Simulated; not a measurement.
# GaN (F-43m): V_N-V_Ga, q = 0, part 2 of 2

Wanted: the geometry of V_N-V_Ga at charge 0 in GaN (F-43m), and the states that it brings. We take a cell of 54 host atoms with 1 N and 1 Ga taken out.

Plane-wave PAW DFT, r2SCAN; relaxation and single points of a defect supercell.

So far: Set-up; Geometry, r2SCAN.

**3. Single point on the relaxed structure**

Level of this step: plane-wave PAW DFT, r2SCAN; single point of a neutral defect supercell on the structure relaxed with r2SCAN; PAW set soft_1.

This run also reports how far each state near the gap is spread.

Contents of q0.point/input.yaml:

```yaml
crystal:
  checkpoint: "../q0.relax_smeared.run"
  host: checkpoint
basis:
  ecutwfc: 500
  xc_grid: 2
hamiltonian:
  xc: r2scan
  pseudopotentials: { kind: paw, paw: { folder: soft_1 } }
kpoints:
  mp_grid: { grid: [2, 2, 2], shift: [0.5, 0.5, 0.5] }
scf:
  occupations: { method: fermi_dirac, width: 0.01 }
  max_iter: 80
output:
  forces: true
  eigenvalues: true
  charged_corrections:
    epsilon: 6.0
    static_epsilon: 10.56
    defect_position: [0.375, 0.375, 0.541667]
  eigenstates: { localisation: true }
  populations: true
  band_densities: [{ bands: [v1, v1] }, { bands: [c1, c1] }]
  write_density: true
  write_potential: true
  volumetric_format: npy
checkpoint:
  read: "../q0.relax_smeared.run"
  write: "../q0.point.run"
  compress: false
  write_wavefunctions: false
  write_every: 100000
```

On the command line:

```bash
> dft run input.yaml --threads 8 --pin off --max-ram 15073MiB --backend cpu --events-out ev --progress --plain --runs-dir out
```

Numbers of over 12 decimals in the logs are rounded to 6 here.

Output:

```text
[...]
crystal.checkpoint: the structure is that of <dir>, a `relax` run, at its step 9: its result, under r2scan at a charge of 0 e; 52 atoms read, 0 with a starting moment; crystal.structure_sha256 for this input is
[...]
Crystal: 52 atoms, lattice volume = 614.353 Å³
Basis set: ecut = 500 eV, 15593 PW (Γ), exchange–correlation on 144×144×144 points (8 copies of the dense FFT grid, shifted against one another)
Bands: 286, of which v1, the nominal top of the filled ones, is band 234 counted from 1 (233 counted from 0)
Symmetry: 1 space group operations
[...]
k-points: 4 of 8 (time reversal used)
[...]
Stability of the state it starts from, as read at its close in the unpolarized treatment: not read negative (Ritz values of 1 − χ₀K, real part plus size of imaginary part, from 1.1 to 1.3, by its mixing steps under no symmetry)
[...]
SCF iter   1: F=—  HF=-108578.987907 eV  |F-HF|=—  |Δ(HF+E_count)|=         —  Δρ=9.30e-7  dr2=8.10e-9  dr2_τ=3.07e-10  ethr=5.47e-12  ⟨swp⟩=3.8  Hψ=2824  notcnv=0
[...]
SCF iter   2: F=-108578.987907 eV  HF=-108578.987907 eV  |F-HF|=2.91e-10  |Δ(HF+E_count)|=   1.72e-9  Δρ=6.33e-7  dr2=4.08e-9  dr2_τ=3.42e-11  ethr=1.73e-12  ⟨swp⟩=6.0  Hψ=5406  notcnv=0
SCF 1 converged in 2 iterations: F = -108578.987907 eV  dr2 = 4.08e-9
[...]
SCF converged after 2 iterations
Free energy (F): -108578.987907 eV
[...]
Internal energy: -108578.987907 eV  (E = F + TS)
E sigma→0 (E₀):  -108578.987907 eV
Fermi energy:    10.077000 eV
[...]
--- Forces (eV/Å), atoms counted from 1 ---
  atom   1  Ga     0.00050045     0.00207506     0.00248232
  atom   2  N     -0.00385893    -0.00426540    -0.00049207
  [... 8 atoms left out ...]
  atom  11  Ga    -0.00147321     0.00524281     0.00244445
  atom  12  N     -0.00469591    -0.00168259     0.00022544
  [... 10 atoms left out ...]
  atom  23  Ga     0.00413784    -0.00220511     0.00032210
  atom  24  N     -0.00198177    -0.00425203    -0.00040646
  [... 2 atoms left out ...]
  atom  27  Ga     0.00258692    -0.00133354     0.00273014
  atom  28  N     -0.00363658    -0.00448632     0.00352931
  [... 2 atoms left out ...]
  atom  31  Ga    -0.00569280    -0.00531279    -0.00084166
  [... 7 atoms left out ...]
  atom  39  Ga     0.00404029     0.00208957    -0.00052091
  [... 3 atoms left out ...]
  atom  43  Ga    -0.00242675    -0.00949943     0.00239633
  [... 1 atom left out ...]
  atom  45  Ga     0.00062414    -0.00049520    -0.00442940
  [... 7 atoms left out ...]
  max |Σ_I F_I| component: 5.63e-3 eV/Å
--- Band table (eV) ---
[...]
[... further k-points left out ...]
--- Löwdin populations: 52 sites ---
  site symbol       q [e]
     0     Ga     12.1625
     1      N      5.8056
  [... 8 atoms left out ...]
    10     Ga     12.1644
    11      N      5.8232
  [... 10 atoms left out ...]
    22     Ga     12.1644
    23      N      5.8232
  [... 2 atoms left out ...]
    26     Ga     12.1538
    27      N      5.8191
  [... 2 atoms left out ...]
    30     Ga     12.1552
  [... 7 atoms left out ...]
    38     Ga     12.1645
  [... 3 atoms left out ...]
    42     Ga     12.1552
  [... 1 atom left out ...]
    44     Ga     12.1641
  [... 7 atoms left out ...]
  spilling = 0.001825 (of n_electrons = 468.000000)
--- Band densities, each state counted as filled ---
  window                                       electrons  max residual (eV)  cut levels
  bands: [v1, v1]                               2.000000             1.1e-9           0
  bands: [c1, c1]                               2.000000             1.9e-5           0
```

Run time: 23 s. Hardware: 8 threads of Arm Neoverse V2, shared host; peak memory 4.3 GiB; 2.9 min of CPU time.

From eigenstates.tsv, first k-point; energies on the run's zero. The participation number counts the atoms that a state is spread over, of 52; bands count from 0.

| spin | band | energy (eV) | occupation | participation | largest share on | share |
| --- | --- | --- | --- | --- | --- | --- |
| both | 228 | 8.376 | 2.00 | 23.6 | N12 | 0.09 |
| both | 229 | 8.502 | 2.00 | 9.1 | N24 | 0.19 |
| both | 230 | 8.708 | 2.00 | 20.5 | N28 | 0.10 |
| both | 231 | 8.718 | 2.00 | 29.8 | N28 | 0.09 |
| both | 232 | 9.544 | 2.00 | 4.9 | N28 | 0.41 |
| both | 233 | 9.845 | 2.00 | 4.2 | N12 | 0.34 |
| both | 234 | 10.274 | 0.00 | 11.6 | Ga31 | 0.15 |
| both | 235 | 11.877 | 0.00 | 44.1 | Ga27 | 0.05 |
| both | 236 | 12.758 | 0.00 | 13.4 | Ga27 | 0.22 |
| both | 237 | 13.091 | 0.00 | 10.1 | Ga43 | 0.20 |
| both | 238 | 13.334 | 0.00 | 26.1 | Ga27 | 0.13 |

Under r2SCAN at the first k-point of a 2×2×2 shifted mesh, the highest filled state is spread over 4 of 52 atoms, and the lowest empty one, 0.43 eV above it, is spread over 12 of 52 atoms.

Löwdin populations of the atoms near the centre, and their excess over far atoms of the same element, which can also hold differences between inequivalent host sites (the log counts sites from 0):

| atom | distance from the centre (Å) | electrons | excess |
| --- | --- | --- | --- |
| N24 | 2.52 | 5.823 | 0.014 |
| N12 | 2.52 | 5.823 | 0.014 |
| N28 | 2.53 | 5.819 | 0.010 |
| Ga43 | 2.73 | 12.155 | -0.005 |
| Ga27 | 2.74 | 12.154 | -0.007 |
| Ga31 | 2.74 | 12.155 | -0.005 |
| Ga23 | 3.30 | 12.164 | 0.004 |
| Ga39 | 3.30 | 12.165 | 0.004 |

Smooth density of the highest filled band in the ac plane at fractional y = 0.375, through the centre, with atoms of Ga and N within 0.45 Å of it.

Ten steps, logarithmic in the rise over the least value, from '_' (0.00 Å⁻³) to '@' (0.48 Å⁻³), each cell a mean:
```
..______________....________________________________..
..__________________......______________________......
::__......____....____::::::____________________..::--
==::--==--..__..::--::::==--::..__....__......__..--==
++==**##**--....--++**++==++--::__..----::==--....::==
====##@@%%++--..::++##@@**====::....--++==++++::....--
::::++%%%%**==....--**####==::::..__..------==--..__..
..__..++**++==::__..--++++==..__..............::....::
..____..------..____..::----..____....______________..
________........________......________________________
______________________________________________________
______________________________________________________
______________________________________________________
______________________________________________________
______________________________________________________
______________________________________________________
______________________________________________________
______________________________________________________
__________________________________....________________
________________________..__________..________________
__________________..........________....__....________
__________________..::--::..__________..::--::..______
____________________..::::..____________..----..______
________________________..________________....______..
```
Columns run along a (9.5 Å), rows up along c (9.5 Å). Atoms in or near the plane, at fractional coordinates: Ga at (0.01, 0.99), N at (0.08, 0.08), Ga at (0.00, 0.33), N at (0.08, 0.42), Ga at (0.00, 0.67), N at (0.07, 0.75), Ga at (0.33, 0.99), N at (0.42, 0.09), Ga at (0.32, 0.32), N at (0.42, 0.75), Ga at (0.67, 0.00), N at (0.75, 0.09), Ga at (0.71, 0.32), N at (0.75, 0.42) and more.

Smooth density of the lowest empty band in the ac plane at fractional y = 0.375, through the centre, with atoms of Ga and N within 0.45 Å of it.

Values in Å⁻³, 13 rows by 16 columns, each cell a mean:
```
0.002 0.000 0.000 0.000 0.000 0.002 0.004 0.007 0.004 0.001 0.000 0.000 0.002 0.006 0.006 0.002
0.004 0.001 0.000 0.000 0.000 0.001 0.004 0.004 0.001 0.000 0.000 0.000 0.000 0.000 0.001 0.002
0.012 0.008 0.007 0.001 0.001 0.005 0.016 0.013 0.005 0.001 0.000 0.002 0.002 0.001 0.000 0.003
0.001 0.008 0.022 0.005 0.001 0.003 0.020 0.021 0.002 0.001 0.000 0.002 0.003 0.002 0.000 0.000
0.000 0.001 0.004 0.003 0.001 0.001 0.002 0.005 0.003 0.000 0.001 0.000 0.000 0.000 0.000 0.000
0.000 0.001 0.001 0.003 0.006 0.007 0.007 0.006 0.004 0.001 0.001 0.000 0.001 0.001 0.001 0.001
0.007 0.008 0.006 0.006 0.020 0.028 0.029 0.028 0.023 0.010 0.002 0.010 0.006 0.006 0.005 0.005
0.013 0.012 0.023 0.005 0.037 0.069 0.068 0.064 0.069 0.055 0.014 0.015 0.016 0.014 0.009 0.008
0.004 0.002 0.005 0.003 0.012 0.053 0.085 0.074 0.077 0.080 0.029 0.004 0.006 0.003 0.003 0.003
0.001 0.000 0.001 0.003 0.002 0.007 0.026 0.034 0.034 0.034 0.017 0.003 0.002 0.003 0.000 0.001
0.000 0.001 0.000 0.001 0.002 0.008 0.026 0.011 0.004 0.003 0.003 0.026 0.015 0.003 0.001 0.000
0.001 0.001 0.001 0.000 0.001 0.003 0.023 0.030 0.004 0.000 0.003 0.029 0.018 0.006 0.001 0.000
0.001 0.001 0.001 0.000 0.001 0.004 0.019 0.025 0.003 0.000 0.001 0.001 0.014 0.026 0.009 0.002
```
Columns run along a (9.5 Å), rows up along c (9.5 Å). Atoms in or near the plane, at fractional coordinates: Ga at (0.01, 0.99), N at (0.08, 0.08), Ga at (0.00, 0.33), N at (0.08, 0.42), Ga at (0.00, 0.67), N at (0.07, 0.75), Ga at (0.33, 0.99), N at (0.42, 0.09), Ga at (0.32, 0.32), N at (0.42, 0.75), Ga at (0.67, 0.00), N at (0.75, 0.09), Ga at (0.71, 0.32), N at (0.75, 0.42) and more.

Valence density in the ac plane at fractional y = 0.375, through the centre, with atoms of Ga and N within 0.45 Å of it. It is the smooth field of the valence electrons, not physical close to the nuclei.

Values in units of 1e0 e/Å³, 13 rows by 16 columns, each cell a mean:
```
7.5 0.7 0.2 0.2 2.1 8.4 1.2 0.2 0.2 0.6 6.0 2.8 0.3 0.2 0.3 3.5
1.0 0.7 0.2 0.1 0.2 0.8 0.9 0.4 0.1 0.1 0.4 0.9 0.5 0.1 0.1 0.4
1.3 2.3 0.8 0.1 0.1 0.5 2.0 1.8 0.5 0.2 0.4 1.7 2.2 0.7 0.2 0.4
1.4 1.8 1.3 0.3 0.0 0.1 0.9 1.9 1.0 1.5 2.5 1.1 2.1 1.4 0.7 2.7
5.9 0.6 0.3 0.1 0.0 0.0 0.1 0.2 0.4 1.3 8.7 1.9 0.4 0.4 0.5 5.4
1.0 0.5 0.1 0.0 0.0 0.0 0.0 0.0 0.1 0.2 0.7 0.8 0.3 0.1 0.1 0.4
1.0 1.7 0.6 0.1 0.0 0.0 0.0 0.0 0.0 0.1 0.4 1.4 1.4 0.4 0.1 0.2
0.9 2.4 1.9 0.6 0.3 0.1 0.0 0.0 0.1 0.2 0.5 1.3 2.6 1.3 0.5 0.7
4.5 0.7 0.8 0.7 2.9 1.8 0.2 0.0 0.1 0.3 2.3 2.6 0.8 0.7 0.7 6.7
2.7 0.5 0.2 0.2 1.4 2.4 0.5 0.1 0.0 0.1 1.0 2.7 0.6 0.2 0.2 1.3
0.9 1.1 0.3 0.1 0.2 0.7 1.2 0.6 0.1 0.1 0.4 1.1 0.9 0.2 0.1 0.2
1.0 2.7 1.6 0.4 0.3 0.6 2.2 2.3 0.6 0.3 0.4 1.7 2.7 0.9 0.3 0.3
2.0 1.1 1.3 0.7 2.5 2.7 0.8 1.3 0.8 1.4 4.9 1.1 1.3 0.9 0.6 3.2
```
Columns run along a (9.5 Å), rows up along c (9.5 Å). Atoms in or near the plane, at fractional coordinates: Ga at (0.01, 0.99), N at (0.08, 0.08), Ga at (0.00, 0.33), N at (0.08, 0.42), Ga at (0.00, 0.67), N at (0.07, 0.75), Ga at (0.33, 0.99), N at (0.42, 0.09), Ga at (0.32, 0.32), N at (0.42, 0.75), Ga at (0.67, 0.00), N at (0.75, 0.09), Ga at (0.71, 0.32), N at (0.75, 0.42) and more.

From the caveats of place-levels on the r2SCAN run of this state at a 2×2×2 shifted mesh, each cut to its opening words:

- charge 0: the far atoms show a dipole or second moment of the defect's charge, for which the correction takes or leaves out 2.402 eV: further moments aren't read, and [...]
- charge 0: its displacements don't fall off away from the defect: farther atoms stand 0.026 Å off the host's places

**4. Results**

| Quantity | Value |
| --- | --- |
| charge | 0 |
| total moment | none, the run has no spin polarisation |
| energy over the lowest state of this charge, uncorrected | 0.13 eV |
| energy gained in the first finished relaxation of this state as set up | 1.93 eV, from the randomly displaced start |
| largest displacement from the ideal sites | 0.31 Å |
| atoms nearest to the centre | N 2.52, N 2.52, N 2.53, Ga 2.73, Ga 2.74, Ga 2.74 Å |
| highest filled state at the first k-point | spread over 4 of 52 atoms |
| lowest empty state at the first k-point | 0.43 eV above it, spread over 12 of 52 atoms |

At charge 0 the cell relaxes by 1.93 eV from its start (a figure that depends in part on that start) in its first finished relaxation; after the last one (r2SCAN) atoms stand up to 0.31 Å from the ideal sites; at the first k-point the highest filled state is spread over 4 of 52 atoms and the lowest empty one lies 0.43 eV above it. place-levels (r2SCAN) holds charge 0 at 2 μB (lowest) and 0 μB (0.13 eV over the lowest), and puts (+1/0) at 0.70 eV and (0/−1) at 1.05 eV above the valence top, with a gap of 2.17 eV. Another run of this charge, with another spin or start, lies 0.13 eV lower under r2SCAN at a 2×2×2 shifted mesh, a margin that sampling or further relaxation can turn. The energy fell by 1.934 eV from the randomly displaced start; against the sites as typed, Ga27 ends farthest off, by 0.31 Å, once the mean shift is taken out. Fixed occupations did not converge here, and a width of 0.01 eV did. What this leaves open: r2SCAN makes the gap too small and tends to spread out bound carriers.

[Logs are printed without paths, hosts, clocks, repeated set-up lines and the standing remarks that a program may print on its own settings, such as how far it seeks lower states.]

[Hosts, paths, dates, database ids (printed as entryN), source tags and the programs' standing remarks are cut or masked in the printed files.]

[A defect's name tells the site on which it was built; relaxed atoms can leave that site.]

[For some hosts the program warned that the k-mesh of the response run may be too coarse for force constants and the static dielectric constant; such warnings are not shown here.]
